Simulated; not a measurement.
# Charge state +1 of Zr_Be in BeH2 (Ibam), part 2 of 2

How does the lattice of BeH2 (Ibam) respond to Zr_Be at charge +1, and which states lie at the filling edge? The model is a cell of 72 host atoms with 1 Be taken out and 1 Zr put in.

Plane-wave PAW DFT, PBEsol; relaxation and single points of a defect supercell at fixed charge in a uniform background.

So far: Starting point; Relaxation, PBEsol.

## (2) Relaxation, PBEsol (continued)

Level of this step: plane-wave PAW DFT, PBEsol; relaxation of all atoms of a defect supercell at fixed charge in a uniform background.

Step by step:

| step | energy less that of the first step (eV) | largest force component (eV/Å) |
| --- | --- | --- |
| 1 | 0.0000 | 8.3186 |
| 2 | -6.6191 | 3.5825 |
| 3 | -9.8330 | 1.0686 |
| 4 | -10.7756 | 0.1864 |
| 5 | -10.9711 | 0.1476 |
| 6 | -11.0625 | 0.2283 |
| 7 | -11.1674 | 0.3031 |
| 8 | -11.1958 | 0.1405 |
| 9 | -11.2023 | 0.0303 |
| 10 | -11.2045 | 0.0213 |
| 11 | -11.2051 | 0.0044 |

The atoms that moved most (Å, from the sites as typed, ahead of the random displacement, the mean shift of all atoms taken out):

| atom | dx | dy | dz | length |
| --- | --- | --- | --- | --- |
| H28 | 0.442 | -0.635 | -0.162 | 0.791 |
| H37 | 0.446 | 0.632 | 0.163 | 0.790 |
| Zr5 | 0.511 | 0.000 | 0.000 | 0.511 |
| H47 | 0.065 | -0.202 | -0.412 | 0.463 |
| H50 | 0.066 | 0.203 | 0.408 | 0.460 |
| H44 | -0.202 | -0.025 | 0.395 | 0.444 |
| H53 | -0.201 | 0.026 | -0.392 | 0.442 |
| H46 | 0.260 | 0.010 | -0.284 | 0.385 |

The largest force component ends at 0.0044 eV/Å, within the tolerance of 0.02 eV/Å. The energy fell by 11.21 eV, counted from the randomly displaced start.

Neighbours of Zr5 at the end:

| atom | distance (Å) |
| --- | --- |
| H37 | 1.896 |
| H28 | 1.896 |
| H65 | 1.940 |
| H33 | 1.940 |
| H44 | 2.167 |
| H53 | 2.168 |
| H67 | 2.530 |
| H35 | 2.531 |
| H46 | 2.561 |
| H49 | 2.566 |

## (3) Levels and charges at this geometry

This run also reports how far each state near the gap is spread, and the spin density at the nuclei.

File qp1_M1.point/input.yaml:

```yaml
crystal:
  checkpoint: "../qp1_M1.relax.run"
  host: checkpoint
total_charge: 1
basis:
  ecutwfc: 420
  xc_grid: 2
hamiltonian:
  xc: pbesol
kpoints:
  mp_grid: { grid: [1, 1, 1] }
magnetization:
  spin_polarized: true
  initial_magnetization: 1
  spin_locking: { lock_magnetization: hard }
scf:
  occupations: { method: fixed }
  max_iter: 80
output:
  forces: true
  eigenvalues: true
  charged_corrections:
    epsilon: [3.63, 3.74, 3.59]
    static_epsilon: [4.37, 5.16, 5.26]
    defect_position: [0.125, 0.625, 0.875]
  eigenstates: { localisation: true }
  populations: true
  efg: {}
checkpoint:
  read: "../qp1_M1.relax.run"
  write: "../qp1_M1.point.run"
  compress: false
  write_wavefunctions: false
  write_every: 100000
```

On the command line:

```bash
$ dft run input.yaml --threads 2 --pin off --max-ram 3768MiB --backend cpu --events-out ev --progress --plain --runs-dir out
```

Numbers of over 12 decimals in the logs are rounded to 6 here.

The log of the run:

```text
[...]
crystal.checkpoint: the structure is that of <dir>, a `relax` run, at its step 11: its result, under pbesol at a charge of 1 e; 72 atoms read, 0 with a starting moment; crystal.structure_sha256 for this input is
Zr: output.efg is read without spin–orbit coupling, which moves field gradients at and beside such atoms by some per cent and up to a factor of two; PAW files take it under magnetization.noncollinear and magnetization.spin_orbit
[...]
Crystal: 72 atoms, lattice volume = 527.207 Å³
Basis set: ecut = 420 eV, 10305 PW (Γ), exchange–correlation on 160×120×144 points (8 copies of the dense FFT grid, shifted against one another)
Bands: 125, of which v1, the nominal top of the filled ones, is band 53 counted from 1 (52 counted from 0)
Symmetry: 1 space group operations
[...]
k-points: 1
[...]
Stability of the state it starts from, as read at its close in the collinear treatment: not read negative (Ritz values of 1 − χ₀K, real part plus size of imaginary part, from 1.1 to 1.3, by its mixing steps under no symmetry); [...]
Starting moments: Σ|m| = 1 μB on 72 of 72 sites; this step starts from the density that it was given
[...]
SCF iter   1: F=—  HF=-6960.711388 eV  |F-HF|=—  |Δ(HF+E_count)|=         —  Δρ=3.00e-7 (↑3.00e-7 ↓2.87e-7)  dr2=1.60e-9  dr2_m=3.62e-11  M=1.000 μB ∫|m|=1.137 μB  β_m=0.30  ethr=4.84e-12  ⟨swp⟩=4.0  Hψ=526  notcnv=0
[...]
SCF iter   2: F=-6960.711388 eV  HF=-6960.711388 eV  |F-HF|=9.44e-10  |Δ(HF+E_count)|=  7.09e-10  Δρ=2.25e-7 (↑2.25e-7 ↓2.17e-7)  dr2=9.58e-10  dr2_m=1.99e-11  M=1.000 μB ∫|m|=1.137 μB  ethr=1.52e-12  ⟨swp⟩=1.0  Hψ=258  notcnv=0
SCF 1 converged in 2 iterations: F = -6960.711388 eV  dr2 = 9.58e-10
[...]
SCF converged after 2 iterations
[...]
Magnetization: 1.0000 μB (53.0000 up, 52.0000 down)
Absolute magnetization: 1.1388 μB (∫|ρ↑−ρ↓|, with the PAW one-centre terms)
[...]
Per-site moments (μB) at R_I (Å): [(0.000248771, 0.588810), (0.000608426, 0.590819), (0.000250969, 0.588824), [... 69 left out ...]
Free energy (F): -6960.711388 eV
[...]
Internal energy: -6960.711388 eV  (E = F + TS)
E sigma→0 (E₀):  -6960.711388 eV
Fermi energy:    2.175244 (↑ 2.175244, ↓ 0.049370) eV
[...]
--- Forces (eV/Å), atoms counted from 1 ---
  atom   1  Be     0.00004318     0.00021325    -0.00184394
  atom   2  Be     0.00179144    -0.00119954     0.00382072
  [... 2 atoms left out ...]
  atom   5  Zr    -0.00066202     0.00039988    -0.00233812
  [... 15 atoms left out ...]
  atom  21  Be    -0.00011731     0.00072651     0.00069310
  [... 6 atoms left out ...]
  atom  28  H     -0.00091100     0.00218143     0.00221988
  [... 4 atoms left out ...]
  atom  33  H     -0.00059799    -0.00032152    -0.00043474
  [... 3 atoms left out ...]
  atom  37  H     -0.00131303    -0.00106157    -0.00124728
  [... 6 atoms left out ...]
  atom  44  H     -0.00104256    -0.00118548    -0.00016658
  [... 1 atom left out ...]
  atom  46  H      0.00183204    -0.00066966     0.00088298
  [... 2 atoms left out ...]
  atom  49  H      0.00136331     0.00093573     0.00004252
  [... 3 atoms left out ...]
  atom  53  H     -0.00023963    -0.00033527     0.00069036
  [... 11 atoms left out ...]
  atom  65  H     -0.00146017     0.00071048     0.00007810
  [... 7 atoms left out ...]
  max |Σ_I F_I| component: 7.36e-6 eV/Å
--- PAW observables at the nuclei: V_zz in 10²¹ V/m², potentials from the cell's mean, atoms counted from 1 ---
  [... 8 lines on atoms farther from the defect left out ...]
  atom   5  Zr V_zz =    -8.747226   η = 0.6497   by run symmetry: allowed
            electrostatic potential = -5914.486097 V   contact ρ = 489712.994115 e/Å³   contact ρ_s (e/Å³): all electrons -0.642917, valence -0.173602
  [... 30 lines on atoms farther from the defect left out ...]
  atom  21  Be V_zz =    +0.503231   η = 0.1951   by run symmetry: allowed
[...]
atom  28  H  V_zz =    +0.886199   η = 0.7697   by run symmetry: allowed
[...]
atom  33  H  V_zz =    +0.793229   η = 0.7695   by run symmetry: allowed
[...]
atom  37  H  V_zz =    +0.886384   η = 0.7705   by run symmetry: allowed
[...]
atom  44  H  V_zz =    -0.841425   η = 0.7313   by run symmetry: allowed
[...]
atom  46  H  V_zz =    +0.931561   η = 0.6738   by run symmetry: allowed
[...]
atom  49  H  V_zz =    +0.935886   η = 0.6680   by run symmetry: allowed
[...]
atom  53  H  V_zz =    -0.840551   η = 0.7328   by run symmetry: allowed
[...]
atom  65  H  V_zz =    +0.793752   η = 0.7690   by run symmetry: allowed
[...]
F Makov-Payne    = n/a  (the rows are of the electrons' constant alone; dft place-levels tells what screens the charge)
[...]
--- Band table (eV) ---
[...]
--- Löwdin populations: 72 sites ---
  site symbol       q [e]    m [muB]
     0     Be      0.5777     0.0016
     1     Be      0.5724     0.0006
  [... 2 atoms left out ...]
     4     Zr     11.5693     0.8997
  [... 15 atoms left out ...]
    20     Be      0.5587     0.0011
  [... 6 atoms left out ...]
    27      H      1.3725    -0.0094
  [... 4 atoms left out ...]
    32      H      1.3381    -0.0109
  [... 3 atoms left out ...]
    36      H      1.3722    -0.0094
  [... 6 atoms left out ...]
    43      H      1.4964    -0.0050
  [... 1 atom left out ...]
    45      H      1.5166    -0.0027
  [... 2 atoms left out ...]
    48      H      1.5172    -0.0027
  [... 3 atoms left out ...]
    52      H      1.4964    -0.0049
  [... 11 atoms left out ...]
    64      H      1.3379    -0.0109
  [... 7 atoms left out ...]
  spilling = 0.055467 (of n_electrons = 105.000000)
```

Elapsed: 15 s, on 2 threads of Arm Neoverse V2, shared host; peak memory 0.86 GiB; 29 s of CPU time.

States next to the filling edge at the first k-point, on the run's own zero (eigenstates.tsv). The participation number counts the atoms that a state is spread over, of 72; bands count from 0.

| spin | band | energy (eV) | occupation | participation | largest share on | share |
| --- | --- | --- | --- | --- | --- | --- |
| down | 46 | -0.919 | 1.00 | 39.4 | H51 | 0.06 |
| down | 47 | -0.822 | 1.00 | 27.7 | H31 | 0.07 |
| down | 48 | -0.796 | 1.00 | 42.6 | H70 | 0.06 |
| down | 49 | -0.619 | 1.00 | 19.6 | H37 | 0.11 |
| down | 50 | -0.560 | 1.00 | 42.0 | H63 | 0.05 |
| down | 51 | 0.049 | 1.00 | 17.3 | H38 | 0.13 |
| down | 52 | 3.051 | 0.00 | 6.7 | Zr5 | 0.36 |
| down | 53 | 3.724 | 0.00 | 7.3 | Zr5 | 0.34 |
| down | 54 | 3.855 | 0.00 | 9.3 | Zr5 | 0.30 |
| down | 55 | 4.188 | 0.00 | 13.1 | Zr5 | 0.24 |
| down | 56 | 4.619 | 0.00 | 21.8 | Zr5 | 0.18 |
| up | 47 | -0.829 | 1.00 | 26.6 | H31 | 0.08 |
| up | 48 | -0.814 | 1.00 | 41.4 | H70 | 0.06 |
| up | 49 | -0.644 | 1.00 | 20.8 | H37 | 0.10 |
| up | 50 | -0.578 | 1.00 | 41.5 | H63 | 0.05 |
| up | 51 | 0.013 | 1.00 | 17.6 | H38 | 0.14 |
| up | 52 | 2.175 | 1.00 | 5.0 | Zr5 | 0.43 |
| up | 53 | 3.515 | 0.00 | 7.1 | Zr5 | 0.35 |
| up | 54 | 3.636 | 0.00 | 8.6 | Zr5 | 0.31 |
| up | 55 | 4.042 | 0.00 | 12.0 | Zr5 | 0.25 |
| up | 56 | 4.512 | 0.00 | 16.9 | Zr5 | 0.21 |
| up | 57 | 4.822 | 0.00 | 58.3 | H43 | 0.03 |

Under PBEsol at the zone centre alone, the highest filled state is spin up, spread over 5 of 72 atoms, and the lowest empty one, 0.88 eV above it, is spin down, spread over 7 of 72 atoms.

Löwdin populations of the atoms near the centre, and their excess over far atoms of the same element, which can also hold differences between inequivalent host sites (the log counts sites from 0):

| atom | distance from the centre (Å) | electrons | excess |
| --- | --- | --- | --- |
| Zr5 | 0.51 | 11.569 | - |
| H33 | 1.53 | 1.338 | -0.244 |
| H65 | 1.53 | 1.338 | -0.244 |
| H28 | 2.18 | 1.373 | -0.209 |
| H37 | 2.19 | 1.372 | -0.210 |
| H53 | 2.28 | 1.496 | -0.086 |
| H44 | 2.29 | 1.496 | -0.086 |
| H49 | 2.36 | 1.517 | -0.065 |

The largest moments in the atoms' spheres: Zr5 0.21, H62 0.01, H32 0.01, H58 0.00, H69 0.00, H65 0.00 μB.

Contact couplings A = (2/3) μ0 ge μB gN μN ρs / (2S h), for each element's most abundant magnetic isotope:

| atom | isotope | distance from the centre (Å) | contact spin density (e/Å³) | A (MHz) |
| --- | --- | --- | --- | --- |
| Zr5 | 91Zr | 0.51 | -0.643 | 39.8 |
| H62 | 1H | 3.44 | 0.0385 | 25.5 |
| H32 | 1H | 3.44 | 0.0384 | 25.4 |
| H37 | 1H | 2.19 | -0.0270 | -17.9 |
| H28 | 1H | 2.18 | -0.0270 | -17.9 |
| H65 | 1H | 1.53 | -0.0267 | -17.7 |
| H33 | 1H | 1.53 | -0.0267 | -17.7 |
| H58 | 1H | 3.40 | 0.0245 | 16.2 |
| H69 | 1H | 3.40 | 0.0244 | 16.1 |
| H44 | 1H | 2.29 | -0.0198 | -13.1 |

From the caveats of place-levels on the PBEsol run of this state at the zone centre alone, each cut to its opening words:

- charge +1 (1 μB): how wide its charge is, is not read beside other atoms or cores, and a band state would take no correction
- charge +1 (1 μB): its only k-point is the zone centre, where a defect's energies can be off by tenths of an eV or more
- charge +1 (1 μB): its alignment with the host at atomic sites is doubtful: the mean over the far sites moves by +0.1833 eV from their farther parts to their nearer, more than [...]
- charge +1 (1 μB): flagged: stability check not made

## (4) Summary of results

```json
{"charge": "+1", "total moment": "1.00 μB, locked in the input", "energy gained in the first finished relaxation of this state as set up": "11.21 eV, from the randomly displaced start", "largest displacement from the ideal sites": "0.79 Å", "neighbours of Zr5": "H 1.90, H 1.90, H 1.94, H 1.94, H 2.17, H 2.17 Å", "correction by place-levels, image charge and alignment (PBEsol)": "1.05 eV", "move of Zr5 off its site": "0.51 Å", "highest filled state at the first k-point": "spin up, spread over 5 of 72 atoms", "lowest empty state at the first k-point": "0.88 eV above it, spin down, spread over 7 of 72 atoms", "largest contact hyperfine coupling": "40 MHz (91Zr, Zr5)"}
```

In words: At charge +1 the cell relaxes by 11.21 eV from its start (a figure that depends in part on that start) in its first finished relaxation; after the last one (PBEsol) atoms stand up to 0.79 Å from the ideal sites; at the first k-point the highest filled state is spread over 5 of 72 atoms and the lowest empty one lies 0.88 eV above it. place-levels (PBEsol) holds charge +1 at 1 μB, and puts (+2/+1) at 1.65 eV and (+1/0) at 2.81 eV above the valence top, with a gap of 5.00 eV. The energy fell by 11.205 eV from the randomly displaced start; against the sites as typed, H28 ends farthest off, by 0.79 Å, once the mean shift is taken out. Limits: sampling at the zone centre alone can move energies of charged and open-shell states by tenths of an eV or more in cells of this size; the images are only 8.0 Å apart; PBEsol makes the gap too small and tends to spread out bound carriers.

[Logs are printed without paths, hosts, clocks, repeated set-up lines and the standing remarks that a program may print on its own settings, such as how far it seeks lower states.]

[Hosts, paths, dates, database ids (printed as entryN), source tags and the programs' standing remarks are cut or masked in the printed files.]

[A defect's name tells the site on which it was built; relaxed atoms can leave that site.]

[For some hosts the program warned that the k-mesh of the response run may be too coarse for force constants and the static dielectric constant; such warnings are not shown here.]
